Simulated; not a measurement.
## The (111) face of fcc Rh (9-atom slab): surface electronic structure

How far below the vacuum do the levels of the (111) face of fcc Rh (9-atom slab) lie, and where along the normal do they sit?

Method: DFT, PBEsol, plane-wave PAW, default files, scalar-relativistic.

The database entry behind the starting cell differs from later determinations by our own check (an axis about 0.2 % short against later determinations), so it need not match the best structure at ambient conditions.

## Step 1: Set-up

The structure is cubic, space group Fm-3m (No. 225). The conventional cell has a = 3.796 Å, b = 3.796 Å, c = 3.796 Å, α = 90.00°, β = 90.00°, γ = 90.00°. Nearest to Rh lie 12 Rh at 2.68 Å.

## Step 2: The crystal that the slab is cut from

The crystal itself, as given and without relaxation, is the reference for what the surface changes.

Input file input.yaml:

```yaml
crystal:
  lattice:
    - [0.0, 1.89785, 1.89785]
    - [1.89785, 0.0, 1.89785]
    - [1.89785, 1.89785, 0.0]
  atoms:
    - { symbol: Rh, position: [0.0, 0.0, 0.0] }
kpoints:
  mp_grid: { grid: [10, 10, 10] }
scf:
  occupations: { method: fermi_dirac, width: 0.05 }
  n_extra_bands: 4
hamiltonian:
  xc: pbesol
  pseudopotentials: { kind: paw }
output:
  forces: true
  stress: true
```

Launch:

```
dft run input.yaml --threads 4 --pin off --max-ram 12288MiB --backend cpu --events-out ev --progress --plain --runs-dir out
```

Numbers of over 12 decimals in the logs are rounded to 6 here.

The program printed:

```text
scf.n_extra_bands = 4 over 9 filled bands (N_el = 17.0): the run solves 13 bands
Engine: dft, aarch64-unknown-linux-gnu
Pseudopotentials: kind: paw
Pseudopotential: Rh, paw, valence charge 17, recommended cutoff 420 eV (normal), Rh.paw
Functional definition: PBEsol
  exchange = pbesol_x
  correlation = pbesol_c
Crystal: 1 atoms, lattice volume = 13.671 Å³
Basis set: ecut = 420 eV, 283 PW (Γ), exchange–correlation on 36×36×36 points (8 copies of the dense FFT grid, shifted against one another)
Bands: 13, of which v1, the nominal top of the filled ones, is band 9 counted from 1 (8 counted from 0)
Symmetry: 48 space group operations
Space group: Fm-3m (ITA 225), of the structure as read, at distance tolerance 2.4e-5 Å
k-points: 47 of 1000
Non-local potential: Rh, projectors of the file, l = 0: 3, l = 1: 2, l = 2: 2, l = 3: 1
PAW form: soft (Blöchl's): semilocal exchange-correlation on the pseudo side does not see the compensation charge
PAW frozen core: Rh, regenerated for the run's functional, and the local potential with it (the file was generated under x = pbe(κ = 0.804, μ = 0.219515), c = pbe(β = 0.066725))
PAW one-centre angular grid: Rh, 590 points (default); XC on 64 Gauss nodes
Initial density: superposition of atomic densities (neutral atoms: chi_scale 0, normalization atom), corrected by the library's trained network
Initial wavefunctions: pseudopotential atomic-orbital guess
Functional: x = pbesol(κ = 0.804, μ = 0.123457), c = pbesol(β = 0.046)
SCF iter   1: F=—  HF=-6338.761876 eV  |F-HF|=—  |Δ(HF+E_count)|=         —  Δρ=9.80e-3  dr2=1.07e-2  ethr=1.77e-3  ⟨swp⟩=5.1  Hψ=3391  notcnv=0
preconditioner: auto → none  [metal: Δε(μ)=0.010 eV  Ē_g=14.041 eV  σ=0.050 eV  W_gap=0.05  n_scr=0 (ndim 8)  ℏωp=30.1 eV  f_vac=0.000  D(μ)=1.51/eV (n_scr^D=14)]
SCF iter   2: F=—  HF=-6338.758898 eV  |F-HF|=—  |Δ(HF+E_count)|=   2.98e-3  Δρ=3.70e-3  dr2=1.06e-3  ethr=6.29e-5  ⟨swp⟩=2.7  Hψ=1488  notcnv=0
SCF iter   3: F=—  HF=-6338.758582 eV  |F-HF|=—  |Δ(HF+E_count)|=   3.16e-4  Δρ=1.41e-3  dr2=4.72e-5  ethr=6.22e-6  ⟨swp⟩=2.4  Hψ=892  notcnv=0
SCF iter   4: F=—  HF=-6338.758574 eV  |F-HF|=—  |Δ(HF+E_count)|=   7.86e-6  Δρ=9.16e-5  dr2=3.06e-7  ethr=2.78e-7  ⟨swp⟩=2.1  Hψ=1018  notcnv=0
iter 5 did not close the SCF: its close was put off for the readings that it lacked (scf_convergence_deferred on its scf_iter line)
SCF iter   5: F=-6338.758574 eV  HF=-6338.758574 eV  |F-HF|=1.14e-9  |Δ(HF+E_count)|=   7.90e-8  Δρ=2.08e-5  dr2=1.04e-8  ethr=1.80e-9  ⟨swp⟩=2.0  Hψ=658  notcnv=0
SCF iter   6: F=-6338.758574 eV  HF=-6338.758574 eV  |F-HF|=8.55e-11  |Δ(HF+E_count)|=  7.64e-11  Δρ=4.32e-6  dr2=4.31e-10  ethr=6.09e-11  ⟨swp⟩=1.7  Hψ=1858  notcnv=0
SCF 1 converged in 6 iterations: F = -6338.758574 eV  dr2 = 4.31e-10
  greatest PAW one-centre occupation: 1.000 electrons in one spin orbital (limit 2), on the Rh atom at site 0 (counted from 0), in its partial waves of l = 0
SCF converged after 6 iterations
Free energy (F): -6338.758574 eV
Harris-Foulkes:  -6338.758574 eV  (|F-HF|=8.55e-11)
Internal energy: -6338.746245 eV  (E = F + TS)
E sigma→0 (E₀):  -6338.752410 eV
Entropy (-TS):   -0.012329 eV (-12.329 meV/atom)
Fermi energy:    22.438706 eV
--- Per-component energies (eV) ---
  E_band       = -85.237117
  E_kinetic    = 573.232538
  E_local      = -1556.297552  (includes V_loc(G=0)·N_el)
  E_nonlocal   = 356.251107
  E_hartree    = 545.582767
  E_xc         = -220.664398
  E_vxc        = -278.035420  (∫ρ·V_xc dr)
  E_paw        = -3523.771506  (= ΣΔE_a)
  E_vpaw       = -271.554335  (= ΣTr[D̂ρ^β])
  E_aug_tail   = 0.000800  (compensation charges beyond the density's cutoff)
  E_ewald      = -2513.356200
  E_core_change = 0.276200  (= ΣΔE_core)
  E_smearing   = -0.012329  (= −TS)
  E_closure    = 0.000000  (closes the sum)
  Σ components = -6338.758574   (vs F -6338.758574, Δ=0.00e0)
--- Forces (eV/Å), atoms counted from 1 ---
  atom   1  Rh     0.00000000     0.00000000     0.00000000
  max |Σ_I F_I| component: 6.16e-32 eV/Å
--- Stress (GPa, compression-positive) ---
       -3.569357      -0.000000      -0.000000
       -0.000000      -3.569357       0.000000
        0.000000      -0.000000      -3.569357
  P = ⅓ Tr σ = -3.5694 GPa (-35.694 kbar)
```

Elapsed: 0.31 s, on 4 threads of Arm Neoverse V2, shared host; peak memory 0.26 GiB; 0.65 s of CPU time.

Numbers from this step:

```yaml
free_energy: -6338.7586 eV
energy_at_zero_smearing: -6338.7524 eV
smearing_term_ts: 0.01233 eV
fermi_energy: 22.44 eV
symmetry_operations: 48
pressure: -3.569 GPa
```

At this lattice the functional leaves a pressure of -3.6 GPa, which narrows the bands against the functional's own equilibrium.

The run ends at a pressure of -3.57 GPa.

## Step 3: Relaxing the atoms

System of this step: Rh. The cell holds 9 atoms: 9 Rh. Cell: a = 2.684 Å, b = 2.684 Å, c = 30.532 Å, α = 90.0°, β = 90.0°, γ = 60.0°. It derives from Rh. How the cell was made: stoichiometric; both faces alike. Regions: L1, 1 atom (1 Rh); L2, 1 atom (1 Rh); L3, 1 atom (1 Rh); mid, 1 atom (1 Rh); rest, 5 atoms (5 Rh). Vacuum lies along c.

The cut or typed positions aren't at rest, and spectra shift with geometry, so the relaxation comes first. 3 atoms are held to stand for the bulk.

Input file input.yaml:

```yaml
crystal:
  lattice:
    - [2.6839652093, 0.0, 0.0]
    - [1.3419826047, 2.3243820542, 0.0]
    - [0.0, 0.0, 30.5315873341]
  atoms:
    - { symbol: Rh, position: [0.0, 0.0, 0.78710573] }
    - { symbol: Rh, position: [0.333333333, 0.333333333, 0.715329297] }
    - { symbol: Rh, position: [0.666666667, 0.666666667, 0.643552865] }
    - { symbol: Rh, position: [0.0, 0.0, 0.571776432] }
    - { symbol: Rh, position: [0.333333333, 0.333333333, 0.5] }
    - { symbol: Rh, position: [0.666666667, 0.666666667, 0.428223568] }
    - { symbol: Rh, position: [0.0, 0.0, 0.356447135] }
    - { symbol: Rh, position: [0.333333333, 0.333333333, 0.284670703] }
    - { symbol: Rh, position: [0.666666667, 0.666666667, 0.21289427] }
kpoints:
  mp_grid: { grid: [12, 12, 1] }
scf:
  occupations: { method: fermi_dirac, width: 0.05 }
  n_extra_bands: 9
hamiltonian:
  xc: pbesol
  pseudopotentials: { kind: paw }
output:
  forces: true
  write_potential: true
  volumetric_format: []
relax:
  f_tol: 0.03
  max_steps: 45
  constraints: [{ sites: [3, 4, 5] }]
```

The program printed:

```text
[...]
Crystal: 9 atoms, lattice volume = 190.473 Å³
Basis set: ecut = 420 eV, 3781 PW (Γ), exchange–correlation on 36×36×432 points (8 copies of the dense FFT grid, shifted against one another)
Bands: 86, of which v1, the nominal top of the filled ones, is band 77 counted from 1 (76 counted from 0)
Symmetry: 12 space group operations
[...]
k-points: 19 of 144
[...]
SCF iter   1: F=—  HF=-57046.854895 eV  |F-HF|=—  |Δ(HF+E_count)|=         —  Δρ=9.99e-3  dr2=8.70e-1  ethr=1.77e-3  ⟨swp⟩=7.7  Hψ=6999  notcnv=0  defer=4
[...]
SCF iter   6: F=-57046.815225 eV  HF=-57046.815232 eV  |F-HF|=6.84e-6  |Δ(HF+E_count)|=   5.28e-6  Δρ=5.64e-5  dr2=1.10e-5  ethr=1.47e-8  ⟨swp⟩=11.9  Hψ=17213  notcnv=0
SCF 1 converged in 6 iterations: F = -57046.815225 eV  dr2 = 1.10e-5
[...]
relax step   1: F+E_penalty+E_count = -57046.81522529 eV  Δ(F+E_penalty+E_count) = +0.000e0 eV  max|allowed force component| = 4.852e-1 eV/Å  Δτ_max = 0.0000 Å  (6 SCF iters, dr2 threshold 2.25e-5 eV, accepted)
[...]
SCF iter   1: F=—  HF=-57046.944393 eV  |F-HF|=—  |Δ(HF+E_count)|=         —  Δρ=2.29e-2  dr2=6.73e0  ethr=3.10e-3  ⟨swp⟩=5.5  Hψ=4085  notcnv=0
[...]
SCF iter   7: F=-57046.832447 eV  HF=-57046.832448 eV  |F-HF|=5.13e-7  |Δ(HF+E_count)|=   1.13e-5  Δρ=3.75e-5  dr2=4.13e-6  ethr=9.62e-9  ⟨swp⟩=12.9  Hψ=16049  notcnv=0
SCF 2 converged in 7 iterations: F = -57046.832447 eV  dr2 = 4.13e-6
[...]
relax step   2: F+E_penalty+E_count = -57046.83244730 eV  Δ(F+E_penalty+E_count) = -1.722e-2 eV  max|allowed force component| = 3.779e-1 eV/Å  Δτ_max = 0.1611 Å  (7 SCF iters, dr2 threshold 1.47e-5 eV, accepted)
iter 1 solved again at ethr=4.73e-4 eV; its pass at ethr=3.10e-3 eV (dr2=7.24e-1 eV) is discarded
[...]
SCF iter   6: F=-57046.852641 eV  HF=-57046.852642 eV  |F-HF|=1.49e-6  |Δ(HF+E_count)|=   4.62e-6  Δρ=3.82e-5  dr2=5.18e-6  ethr=5.83e-9  ⟨swp⟩=13.1  Hψ=17555  notcnv=0
SCF 3 converged in 6 iterations: F = -57046.852641 eV  dr2 = 5.18e-6
relax step   3: F+E_penalty+E_count = -57046.85264079 eV  Δ(F+E_penalty+E_count) = -2.019e-2 eV  max|allowed force component| = 2.034e-2 eV/Å  Δτ_max = 0.0656 Å  (6 SCF iters, dr2 threshold 8.93e-6 eV, accepted)
[...]
SCF iter   4: F=-57046.852645 eV  HF=-57046.852645 eV  |F-HF|=3.01e-8  |Δ(HF+E_count)|=   1.29e-7  Δρ=3.81e-6  dr2=6.90e-8  ethr=6.54e-11  ⟨swp⟩=9.5  Hψ=14136  notcnv=0
SCF 4 converged in 4 iterations: F = -57046.852645 eV  dr2 = 6.90e-8
relax step   4: F+E_penalty+E_count = -57046.85264489 eV  Δ(F+E_penalty+E_count) = -4.102e-6 eV  max|allowed force component| = 2.023e-2 eV/Å  Δτ_max = 0.0000 Å  (4 SCF iters, accepted)
NSCF: frozen V_eff on 19 k-points
the band table was solved once a step of the walk had ended and its energy, with any forces and stress, was formed, with the checks that follow a solve (7035 applications of the Hamiltonian). They found nothing against the state; the energy, forces and stress were not computed again (output.eigenvalues in the input reference)
WARN: The output density's exchange-correlation potential varies sharply where the density is thin. Do not read a vacuum level from v_tot or v_xc, or from such a field of the output density. On a cell that repeats whose density bears no net charge and no dipole along the vacuum's axis use v_es (v_loc + v_h of the components); under efield.dipole_correction with no amplitude use v_es + v_field, which holds any externa [...]
SCF converged after 4 iterations
Free energy (F): -57046.852645 eV
[...]
Internal energy: -57046.762792 eV  (E = F + TS)
E sigma→0 (E₀):  -57046.807718 eV
Entropy (-TS):   -0.089853 eV (-9.984 meV/atom)
Fermi energy:    12.615085 eV
[...]
--- Forces (eV/Å), atoms counted from 1 ---
  atom   1  Rh     0.00000000    -0.00000000     0.02023224
  atom   2  Rh    -0.00000000     0.00000000    -0.01211499
  atom   3  Rh     0.00000000    -0.00000000    -0.01109001
  atom   4  Rh     0.00000000     0.00000000    -0.10002994
  atom   5  Rh    -0.00000000     0.00000000     0.00000000
  atom   6  Rh    -0.00000000    -0.00000000     0.10002994
  atom   7  Rh    -0.00000000     0.00000000     0.01109001
  atom   8  Rh     0.00000000    -0.00000000     0.01211499
  atom   9  Rh    -0.00000000     0.00000000    -0.02023224
  max |Σ_I F_I| component: 2.08e-17 eV/Å
--- Band table (eV; the first three rows and the last of 19) ---
  k-point 0: bands = [... 73 lower, 11.5348, 11.5929, 11.5929, 11.6633, 11.6633, 11.9443, 11.9443, 12.3223, ... 5 higher]
  k-point 1: bands = [... 73 lower, 11.4146, 11.4231, 11.6248, 11.6411, 11.7762, 11.8377, 11.9684, 11.9890, ... 5 higher]
  k-point 2: bands = [... 73 lower, 11.0315, 11.2339, 11.3154, 11.4855, 11.6141, 11.8608, 11.8700, 12.0719, ... 5 higher]
  k-point 18: bands = [... 73 lower, 12.5232, 12.6774, 12.7763, 12.7763, 12.8837, 12.9898, 12.9898, 13.0288, ... 5 higher]
--- Relaxed structure (4 steps of the walk, 4 accepted, 0 SCFs on fresh bases) ---
  F+E_penalty+E_count = -57046.85264489 eV   max|allowed force component| = 2.023e-2 eV/Å
  atoms:
    - { symbol: Rh, position: [7.60233213961521e-19, 7.602332139615192e-19, 0.783978] }
    - { symbol: Rh, position: [0.333333, 0.333333, 0.714143] }
    - { symbol: Rh, position: [0.666667, 0.666667, 0.643293] }
    - { symbol: Rh, position: [0.0, 0.0, 0.571776] }
    - { symbol: Rh, position: [0.333333, 0.333333, 0.500000] }
    - { symbol: Rh, position: [0.666667, 0.666667, 0.428224] }
    - { symbol: Rh, position: [0, 0, 0.356707] }
    - { symbol: Rh, position: [0.333333, 0.333333, 0.285857] }
    - { symbol: Rh, position: [0.666667, 0.666667, 0.216022] }
```

Elapsed: 14 s, on 4 threads; peak memory 0.75 GiB.

The steps of the relaxation:

```tsv
step	energy less that of the first step (eV)	largest force component (eV/Å)
1	0.0000	0.4852
2	-0.0172	0.3779
3	-0.0374	0.0203
4	-0.0374	0.0202
```

The run keeps the 12 symmetry operations that it works with, so distortions that break them were not tested.

The atoms that moved most (Å):

```tsv
atom	dx	dy	dz	length
Rh1	0.000	0.000	-0.095	0.095
Rh9	0.000	0.000	0.095	0.095
Rh2	0.000	0.000	-0.036	0.036
Rh8	0.000	0.000	0.036	0.036
Rh3	0.000	0.000	-0.008	0.008
Rh7	0.000	0.000	0.008	0.008
```

The relaxed structure:

```cif
data_structure
_symmetry_space_group_name_H-M 'P 1'
_symmetry_Int_Tables_number 1
_cell_length_a 2.6840
_cell_length_b 2.6840
_cell_length_c 30.5316
_cell_angle_alpha 90.000
_cell_angle_beta 90.000
_cell_angle_gamma 60.000
_cell_volume 190.47
loop_
_atom_site_label
_atom_site_type_symbol
_atom_site_fract_x
_atom_site_fract_y
_atom_site_fract_z
_atom_site_occupancy
Rh1 Rh 0.00000 0.00000 0.78398 1
Rh2 Rh 0.33333 0.33333 0.71414 1
Rh3 Rh 0.66667 0.66667 0.64329 1
Rh4 Rh 0.00000 0.00000 0.57178 1
Rh5 Rh 0.33333 0.33333 0.50000 1
Rh6 Rh 0.66667 0.66667 0.42822 1
Rh7 Rh 0.00000 0.00000 0.35671 1
Rh8 Rh 0.33333 0.33333 0.28586 1
Rh9 Rh 0.66667 0.66667 0.21602 1
```

Numbers from this step:

```yaml
free_energy: -57046.8526 eV
energy_at_zero_smearing: -57046.8077 eV
smearing_term_ts: 0.08985 eV
fermi_energy: 12.62 eV
symmetry_operations: 12
work_function_upper_face: 5.304 eV
work_function_lower_face: 5.304 eV
```

The relaxation ends 4.2 meV an atom lower, with a largest force component of 0.020 eV/Å on the free atoms.

(Part 1 of 3 ends here.)

[Logs are printed without paths, hosts, clocks, repeated set-up lines and the standing remarks that a program may print on its own settings, such as how far it seeks lower states.]

[Hosts, paths, dates, database ids (printed as entryN), source tags and the programs' standing remarks are cut or masked in the printed files.]

[Maps of the electrostatic potential energy from the program leave out the sawtooth potential of an applied field or a dipole correction, so their vacuum need not be flat; work functions include it.]
